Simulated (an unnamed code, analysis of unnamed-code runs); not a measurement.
# Where V_Ga puts its levels in the gap of Ga2O3 (R-3c)

Aim: at which Fermi levels does V_Ga in Ga2O3 (R-3c) change its charge? The model is a cell of 80 host atoms with 1 Ga taken out.

Method: place-levels on PBE runs: charge-transition levels and formation energies with image-charge correction and potential alignment at the atomic sites; PAW set soft_1, in the unnamed code.

## (1) Set-up

The cell holds 79 atoms: 31 Ga and 48 O. Its edges and angles: a = 10.798 Å, b = 10.798 Å, c = 10.798 Å, α = 55.9°, β = 55.9°, γ = 55.9°. It derives from Ga2O3 (space group R-3c). Nearest the centre at fractional (0.572, 0.572, 0.572): O35 at 1.95 Å, O66 at 1.95 Å, O57 at 1.95 Å, O39 at 2.10 Å, O68 at 2.10 Å, O60 at 2.10 Å, Ga73 at 2.88 Å, Ga11 at 2.98 Å.

Coordinates:

```xyz
79
Lattice="5.0580 2.9202 9.0826 -5.0580 2.9202 9.0826 0.0000 -5.8404 9.0826" Properties=species:S:1:pos:R:3 pbc="T T T"
Ga    0.0000    0.0000   11.6599
Ga    0.0000    0.0000    8.7760
Ga    0.0000    0.0000    1.9640
Ga    0.0000    0.0000    4.8480
O     0.7665    1.5925    5.6766
O     0.9959   -1.4601    5.6766
O    -1.7624   -0.1324    5.6766
O    -0.7665   -1.5925    7.9473
O     1.7624    0.1324    7.9473
O    -0.9959    1.4601    7.9473
Ga    0.0000   -2.9202   16.2012
Ga    0.0000   -2.9202   13.3173
Ga    0.0000   -2.9202    6.5053
Ga    0.0000   -2.9202    9.3893
O     0.7665   -1.3277   10.2179
O     0.9959   -4.3803   10.2179
O    -1.7624   -3.0526   10.2179
O    -0.7665   -4.5127   12.4886
O     1.7624   -2.7878   12.4886
O    -0.9959   -1.4601   12.4886
Ga   -2.5290    1.4601   16.2012
Ga   -2.5290    1.4601   13.3173
Ga   -2.5290    1.4601    6.5053
Ga   -2.5290    1.4601    9.3893
O    -1.7624    3.0526   10.2179
O    -1.5331    0.0000   10.2179
O    -4.2914    1.3277   10.2179
O    -3.2955   -0.1324   12.4886
O    -0.7665    1.5925   12.4886
O    -3.5249    2.9202   12.4886
Ga   -2.5290   -1.4601   20.7425
Ga   -2.5290   -1.4601   17.8586
Ga   -2.5290   -1.4601   11.0466
Ga   -2.5290   -1.4601   13.9306
O    -1.7624    0.1324   14.7593
O    -1.5331   -2.9202   14.7593
O    -4.2914   -1.5925   14.7593
O    -3.2955   -3.0526   17.0299
O    -0.7665   -1.3277   17.0299
O    -3.5249    0.0000   17.0299
Ga    2.5290    1.4601   16.2012
Ga    2.5290    1.4601   13.3173
Ga    2.5290    1.4601    6.5053
Ga    2.5290    1.4601    9.3893
O     3.2955    3.0526   10.2179
O     3.5249    0.0000   10.2179
O     0.7665    1.3277   10.2179
O     1.7624   -0.1324   12.4886
O     4.2914    1.5925   12.4886
O     1.5331    2.9202   12.4886
Ga    2.5290   -1.4601   20.7425
Ga    2.5290   -1.4601   17.8586
Ga    2.5290   -1.4601   11.0466
Ga    2.5290   -1.4601   13.9306
O     3.2955    0.1324   14.7593
O     3.5249   -2.9202   14.7593
O     0.7665   -1.5925   14.7593
O     1.7624   -3.0526   17.0299
O     4.2914   -1.3277   17.0299
O     1.5331    0.0000   17.0299
Ga    0.0000    2.9202   20.7425
Ga    0.0000    2.9202   17.8586
Ga    0.0000    2.9202   11.0466
Ga    0.0000    2.9202   13.9306
O     0.7665    4.5127   14.7593
O     0.9959    1.4601   14.7593
O    -1.7624    2.7878   14.7593
O    -0.7665    1.3277   17.0299
O     1.7624    3.0526   17.0299
O    -0.9959    4.3803   17.0299
Ga    0.0000    0.0000   25.2838
Ga    0.0000    0.0000   22.3999
Ga    0.0000    0.0000   18.4719
O     0.7665    1.5925   19.3006
O     0.9959   -1.4601   19.3006
O    -1.7624   -0.1324   19.3006
O    -0.7665   -1.5925   21.5712
O     1.7624    0.1324   21.5712
O    -0.9959    1.4601   21.5712
```

The host's dielectric constants go in as inputs: (4.48, 4.48, 4.34) for the electrons alone, (13.08, 13.08, 18.82) with the ions, from a response run on this crystal (DFPT, PBEsol) at that run's own cell.

The cell's shortest repeat is 10.1 Å.

## (2) Charge states

A transition level is the Fermi level at which two charge states cost the same, so each charge needs its own total energy, at its own relaxed structure.

Random displacements of about 0.05 Å break the site symmetry at the start, so that the relaxation can reach a distorted minimum if there is one. Forces are taken at the zone centre alone. The cell holds 1 electron more than the neutral one, with a uniform background that keeps it neutral on the whole.

The sampling was tested on the host first: at the k-points planned (1x1x1 Gamma-centred) its energy lies 0.012 eV an atom from the dense-mesh value, under the bound of 0.02 eV set for this test; that bounds the host's error, not the defect's.

One state's input; the others differ in charge, spin, start and seed, and in occupations where the table says so.

File qm1.relax_smeared/input.yaml:

```yaml
crystal:
  lattice:
    - [2.52897545, 1.46010467, 4.54130801]
    - [-2.52897545, 1.46010467, 4.54130801]
    - [0.0, -2.92020929, 4.54130802]
  atoms:
    - { symbol: Ga, position: [0.85584135, 0.85584135, 0.85584135] }
    - { symbol: Ga, position: [0.64415865, 0.64415865, 0.64415865] }
    - { symbol: Ga, position: [0.14415865, 0.14415865, 0.14415865] }
    - { symbol: Ga, position: [0.35584135, 0.35584135, 0.35584135] }
    - { symbol: O, position: [0.75, 0.44690031, 0.05309969] }
    - { symbol: O, position: [0.44690031, 0.05309969, 0.75] }
    - { symbol: O, position: [0.05309969, 0.75, 0.44690031] }
    - { symbol: O, position: [0.25, 0.55309969, 0.94690031] }
    - { symbol: O, position: [0.94690031, 0.25, 0.55309969] }
    - { symbol: O, position: [0.55309969, 0.94690031, 0.25] }
  supercell: [2, 2, 2]
  defects: [{ vacancy: 72 }]
total_charge: -1
basis:
  ecutwfc: 420
  xc_grid: 2
hamiltonian:
  xc: pbe
  pseudopotentials: { kind: paw, paw: { folder: soft_1 } }
kpoints:
  mp_grid: { grid: [1, 1, 1] }
scf:
  occupations: { method: fermi_dirac, width: 0.01 }
  max_iter: 80
output:
  forces: true
  charged_corrections:
    epsilon: [4.48, 4.48, 4.34]
    static_epsilon: [13.08, 13.08, 18.82]
relax:
  f_tol: 0.01
  max_steps: 80
  random_displacement: { amplitude: 0.05, seed: 4983 }
checkpoint:
  write: "../qm1.relax_smeared.run"
  compress: false
  write_wavefunctions: true
  write_every: 100000
```

On the command line:

```console
$ dft run input.yaml --threads 4 --pin off --max-ram 11304MiB --backend cpu --events-out ev --progress --plain --runs-dir out
```

The run of this state that the levels use, under PBE:

File qm1.point/input.yaml:

```yaml
crystal:
  checkpoint: "../qm1.relax_smeared.run"
  host: checkpoint
total_charge: -1
basis:
  ecutwfc: 420
  xc_grid: 2
hamiltonian:
  xc: pbe
  pseudopotentials: { kind: paw, paw: { folder: soft_1 } }
kpoints:
  mp_grid: { grid: [1, 1, 1] }
scf:
  occupations: { method: fermi_dirac, width: 0.01 }
  max_iter: 80
output:
  forces: true
  eigenvalues: true
  charged_corrections:
    epsilon: [4.48, 4.48, 4.34]
    static_epsilon: [13.08, 13.08, 18.82]
    defect_position: [0.572079, 0.572079, 0.572079]
  eigenstates: { localisation: true }
  populations: true
  band_densities: [{ bands: [v1, v1] }, { bands: [c1, c1] }]
  write_density: true
  write_potential: true
  volumetric_format: npy
  elf: true
checkpoint:
  read: "../qm1.relax_smeared.run"
  write: "../qm1.point.run"
  compress: false
  write_wavefunctions: false
  write_every: 100000
```

Relaxations under PBE at the zone centre alone; times on 4 threads of Arm Neoverse V1, shared host:

| charge | moment (μB) | occupations | outcome | steps | largest displacement against the far atoms (Å) | time |
| --- | --- | --- | --- | --- | --- | --- |
| −1 | 0 | fermi-dirac | converged | 6 | 0.18 | 1.9 min |
| −1 | 2 | fermi-dirac | converged | 8 | 0.20 | 4 min |
| 0 | 1 | fermi-dirac | converged | 13 | 0.23 | 8.5 min |
| 0 | 3 | fermi-dirac | converged | 8 | 0.20 | 4.6 min |

Single points under PBE at the zone centre alone; times on 4 threads of Arm Neoverse V1, shared host:

```
charge  moment (μB)  occupations    outcome  time
    −1            0  fermi-dirac  converged  10 s
    −1            2  fermi-dirac  converged  28 s
     0            1  fermi-dirac  converged  28 s
     0            3  fermi-dirac  converged  38 s
```

Distances (Å) from the ideal centre to the nearest atoms after relaxation with PBE:

```csv
charge,moment (μB),1.,2.,3.,4.,5.,6.
−1,0,O 2.12,O 2.12,O 2.13,O 2.25,O 2.25,O 2.26
−1,2,O 2.13,O 2.14,O 2.14,O 2.24,O 2.24,O 2.24
0,1,O 2.14,O 2.15,O 2.17,O 2.22,O 2.23,O 2.24
0,3,O 2.13,O 2.14,O 2.14,O 2.23,O 2.24,O 2.24
```

## (3) Levels against the band edges, PBE

A charged cell interacts with its images and the background, and its potential has another zero than the host's. place-levels removes the first by a point-charge model, screened by the static dielectric constant since the ions have relaxed around the charge, and the second by comparing potentials at atoms far from the defect.

The host is a run of the defect-free crystal in the same cutoffs, grids and k-points, so that basis and sampling errors cancel in part in the differences. Its band edges come from a run of the primitive cell that searches the zone for them. Chemical potentials are energies per atom of Ga (alpha-Ga (Cmce)), run with the same functional and cutoff.

File levels.point.yaml:

```yaml
host:
  run: host.point.run
  levels_from: { run: edges.point.run }
states: [qm1.point.run, qm1_M2.point.run, q0_M1.point.run, q0_M3.point.run]
geometry_from:
  qm1.point.run: qm1.relax_smeared.run
  qm1_M2.point.run: qm1_M2.relax_smeared.run
  q0_M1.point.run: q0_M1.relax_smeared.run
  q0_M3.point.run: q0_M3.relax_smeared.run
  host.point.run: host.relax.run
chemical_potentials:
  Ga:
    energy: -3783.024464
    dataset: <sha256 of the dataset>
epsilon: [4.48, 4.48, 4.34]
static_epsilon: [13.08, 13.08, 18.82]
vertical:
  - { from: qm1.point.run, to: qm1.point_neutral.run }
  - { from: qm1_M2.point.run, to: qm1_M2.point_neutral.run }
```

On the command line:

```console
$ dft place-levels levels.point.yaml -- --threads 4 --pin off --max-ram 11304MiB
```

Numbers of over 12 decimals in the logs are rounded to 6 here.

The log of the run:

```text
[... repeated set-up lines and file paths are left out, and long positions are rounded to six places ...]
(0/-1) 0.379 eV above the valence edge, 2.025 eV under the conduction edge
formation energy of charge 0: +8.706 eV with the Fermi level at the valence edge
formation energy of charge -1: +9.085 eV with the Fermi level at the valence edge
vertical -1 to 0: no energy, since no alignment is typed
  the change from vertical[0].from (qm1.point.run) to vertical[0].to (qm1.point_neutral.run): by its spins about the atoms it stands at 0.346 0.346 0.345, with an rms radius of about 3.0 Å (1.8 1.8 1.8 Å across the planes of the cell's vectors); [...]
vertical -1 to 0: no energy, since no alignment is typed
  the change from vertical[1].from (qm1_M2.point.run) to vertical[1].to (qm1_M2.point_neutral.run): by its spins about the atoms it stands at 0.663 0.662 0.664, with an rms radius of about 3.3 Å (1.9 1.9 1.9 Å across the planes of the cell's vectors); [...]
  edges by pbe of host.levels_from (edges.point.run), its mesh sampled to repeats of 35.41 Å (the valence edge +0.130 eV and the conduction edge -0.005 eV from those of the host's own run), gap 2.404 eV; the host is sampled to repeats of 10.12 Å
  the defect's cells are sampled to repeats of 10.12 Å, like sampling
  charge 0: +0.000 eV for its dipole among its images, +0.000 omitted
  states[3] (q0_M3.point.run): levels filled in part (TS 0.003 eV): its energy is of no whole electron's
  charge -1: -144517.2603 eV with its correction of +0.529 eV, at epsilon [13.08, 13.08, 18.82], aligned at sites: -0.3776 eV, mean over 29 atomic sites at or beyond 5.06 Å from the defect at [0.5721, 0.5721, 0.5721], with +0.000000 for the charge's moments [...]
  charge 0: states[2] (q0_M1.point.run) stands 0.080 eV higher, with a moment of 1.00 μB against 3.00
  states[2] (q0_M1.point.run): levels filled in part (TS 0.001 eV): its energy is of no whole electron's
  charge -1: states[0] (qm1.point.run) stands 0.273 eV higher, with a moment of 0.00 μB against 2.00
  states[0] (qm1.point.run): levels filled in part (TS 0.028 eV): its energy is of no whole electron's
  of states[3] (q0_M3.point.run): its only k-point is the zone centre, where a defect's energies can be off by tenths of an eV or more: see "From the zone centre to a mesh" in the quickstart; [...]
  of states[1] (qm1_M2.point.run): it parts from the run at its places by a charge that spreads by about 1.9 Å along one vector (1.4 Å or more is wide), by the spins about the atoms, where the cell does not tell a trapped carrier from a band state. [...]
  of states[2] (q0_M1.point.run): its only k-point is the zone centre, where a defect's energies can be off by tenths of an eV or more: see "From the zone centre to a mesh" in the quickstart; [...]
  of states[0] (qm1.point.run): it parts from the run at its places by a charge that spreads by about 1.8 Å along one vector (1.4 Å or more is wide), by the spins about the atoms, where the cell does not tell a trapped carrier from a band state. [...]
  vertical[0].from (qm1.point.run): levels filled in part (TS 0.028 eV): its energy is of no whole electron's
  of vertical[0].from (qm1.point.run): its only k-point is the zone centre, where a defect's energies can be off by tenths of an eV or more: see "From the zone centre to a mesh" in the quickstart; [...]
  vertical[0].to (qm1.point_neutral.run): levels filled in part (TS 0.014 eV): its energy is of no whole electron's
  of vertical[0].to (qm1.point_neutral.run): its only k-point is the zone centre, where a defect's energies can be off by tenths of an eV or more: see "From the zone centre to a mesh" in the quickstart; [...]
  of vertical[1].from (qm1_M2.point.run): its only k-point is the zone centre, where a defect's energies can be off by tenths of an eV or more: see "From the zone centre to a mesh" in the quickstart; [...]
  vertical[1].to (qm1_M2.point_neutral.run): levels filled in part (TS 0.016 eV): its energy is of no whole electron's
  of vertical[1].to (qm1_M2.point_neutral.run): its only k-point is the zone centre, where a defect's energies can be off by tenths of an eV or more: see "From the zone centre to a mesh" in the quickstart; [...]
```

It took 0.45 s on 4 threads of Arm Neoverse V1, shared host.

Levels between the charges placed, in eV above the valence top:

```csv
,gap (eV),(0/−1)
PBE,2.40,0.38
```

Corrections by state:

```
charge  moment (μB)  image terms and alignment (eV)  band filling (eV)                                  ε used  over the lowest of its charge, as the program ranks them, band filling apart (eV)
     0          3.0                           0.000                  -                                       -                                                                              0.000
    −1          2.0                           0.529                  -  principal values (13.08, 13.08, 18.82)                                                                              0.000
     0          1.0                           0.000                  -                                       -                                                                              0.080
    −1          0.0                           0.537                  -  principal values (13.08, 13.08, 18.82)                                                                              0.273
```

The charged structures listed were also run neutral, and place-levels reads from each pair, by the potential or the spins, how wide the charge is by which they differ; that can be the carrier of either run.

```csv
charge,rms radius (Å),spread where it is widest against the cell (Å),wide from (Å),reading
−1,3.3,1.92,1.44,wide
```

The neutral runs of these pairs need not share the spin of the lowest neutral state, and very wide values only mean spread over the cell.

From the program's caveats on the states, each cut to its opening words:

- charge 0 (3 μB), −1 (2 μB), 0 (1 μB), −1: its only k-point is the zone centre, where a defect's energies can be off by tenths of an eV or more
- charge 0 (3 μB): its displacements don't fall off away from the defect: farther atoms stand 0.019 Å off the host's places
- charge −1 (2 μB): it parts from the run at its places by a charge that spreads by about 1.9 Å along one vector (1.4 Å or more is wide), by the spins about the atoms, where the [...]
- charge −1 (2 μB): its displacements don't fall off away from the defect: farther atoms stand 0.024 Å off the host's places
- charge 0 (1 μB): its displacements don't fall off away from the defect: farther atoms stand 0.022 Å off the host's places
- charge −1: it parts from the run at its places by a charge that spreads by about 1.8 Å along one vector (1.4 Å or more is wide), by the spins about the atoms, where the [...]
- charge −1: its displacements don't fall off away from the defect: farther atoms stand 0.025 Å off the host's places

The host's formation energy from the elements is -1.791 eV per atom; it sets how far the chemical potentials can move.

Limit set by the element alone; other compounds of these elements are not counted. Chemical potentials from the elements' reference states: Ga 0.00 eV, O -2.99 eV. Formation energies (Ga-rich), with the Fermi level at the valence top and at the conduction bottom (gap 2.40 eV):

```csv
charge,at valence top (eV),at conduction bottom (eV),correction included (eV)
0,8.71,8.71,0.00
−1,9.09,6.68,0.53
```

(Fermi level (eV), lowest formation energy (eV)): (0.00, 8.71), (0.22, 8.71), (0.44, 8.65), (0.66, 8.43), (0.87, 8.21), (1.09, 7.99), (1.31, 7.77), (1.53, 7.55), (1.75, 7.34), (1.97, 7.12), (2.19, 6.90), (2.40, 6.68)

Limit set by the element alone; other compounds of these elements are not counted. Chemical potentials from the elements' reference states: O 0.00 eV, Ga -4.48 eV. Formation energies (O-rich), with the Fermi level at the valence top and at the conduction bottom (gap 2.40 eV):

| charge | at valence top (eV) | at conduction bottom (eV) | correction included (eV) |
| --- | --- | --- | --- |
| 0 | 4.23 | 4.23 | 0.00 |
| −1 | 4.61 | 2.20 | 0.53 |

```tsv
Fermi level (eV)	lowest formation energy (eV)
0.00	4.23
0.22	4.23
0.44	4.17
0.66	3.95
0.87	3.73
1.09	3.52
1.31	3.29
1.53	3.08
1.75	2.86
1.97	2.64
2.19	2.42
2.40	2.20
```

## (4) What came out

* gap of the host: 2.40 eV (PBE)
* level (0/minus 1): 0.38 eV above the valence top
* lowest of the charges placed, just above the valence top (0.02 eV): 0
* lowest of the charges placed, just below the conduction bottom (0.02 eV): −1
* lowest formation energy at mid-gap of the charges run, Ga-rich: 7.88 eV
* lowest formation energy at mid-gap of the charges run, O-rich: 3.40 eV

**Reading.** Of the charges placed (−1 and 0), the lowest changes at 0.38 eV (0/−1) above the valence top, in a gap of 2.40 eV. (0/−1) lies nearer to a band edge than the share of the finite-size correction in it (0.53 eV), and that correction holds for a localised charge alone. Charges above 0 and below −1 were not placed, so these runs say nothing of levels that involve them. States placed: 0 at 3 μB and 1 μB; −1 at 2 μB and 0 μB. Other spin states or structures, where not listed, weren't placed. Keep in mind: sampling at the zone centre alone can move energies of charged and open-shell states by tenths of an eV or more in cells of this size; PBE makes the gap too small and tends to spread out bound carriers; where a gas molecule sets a chemical potential or the host's formation energy, its binding is uncorrected.

[Logs are printed without paths, hosts, clocks, repeated set-up lines and the standing remarks that a program may print on its own settings, such as how far it seeks lower states.]

[Hosts, paths, dates, database ids (printed as entryN), source tags and the programs' standing remarks are cut or masked in the printed files.]

[Where a table of states has a column of steps, it counts the stored structures, which are thinned; the runs took as many ionic steps or more.]

[A defect's name tells the site on which it was built; relaxed atoms can leave that site.]

[For some hosts the program warned that the k-mesh of the response run may be too coarse for force constants and the static dielectric constant; such warnings are not shown here.]
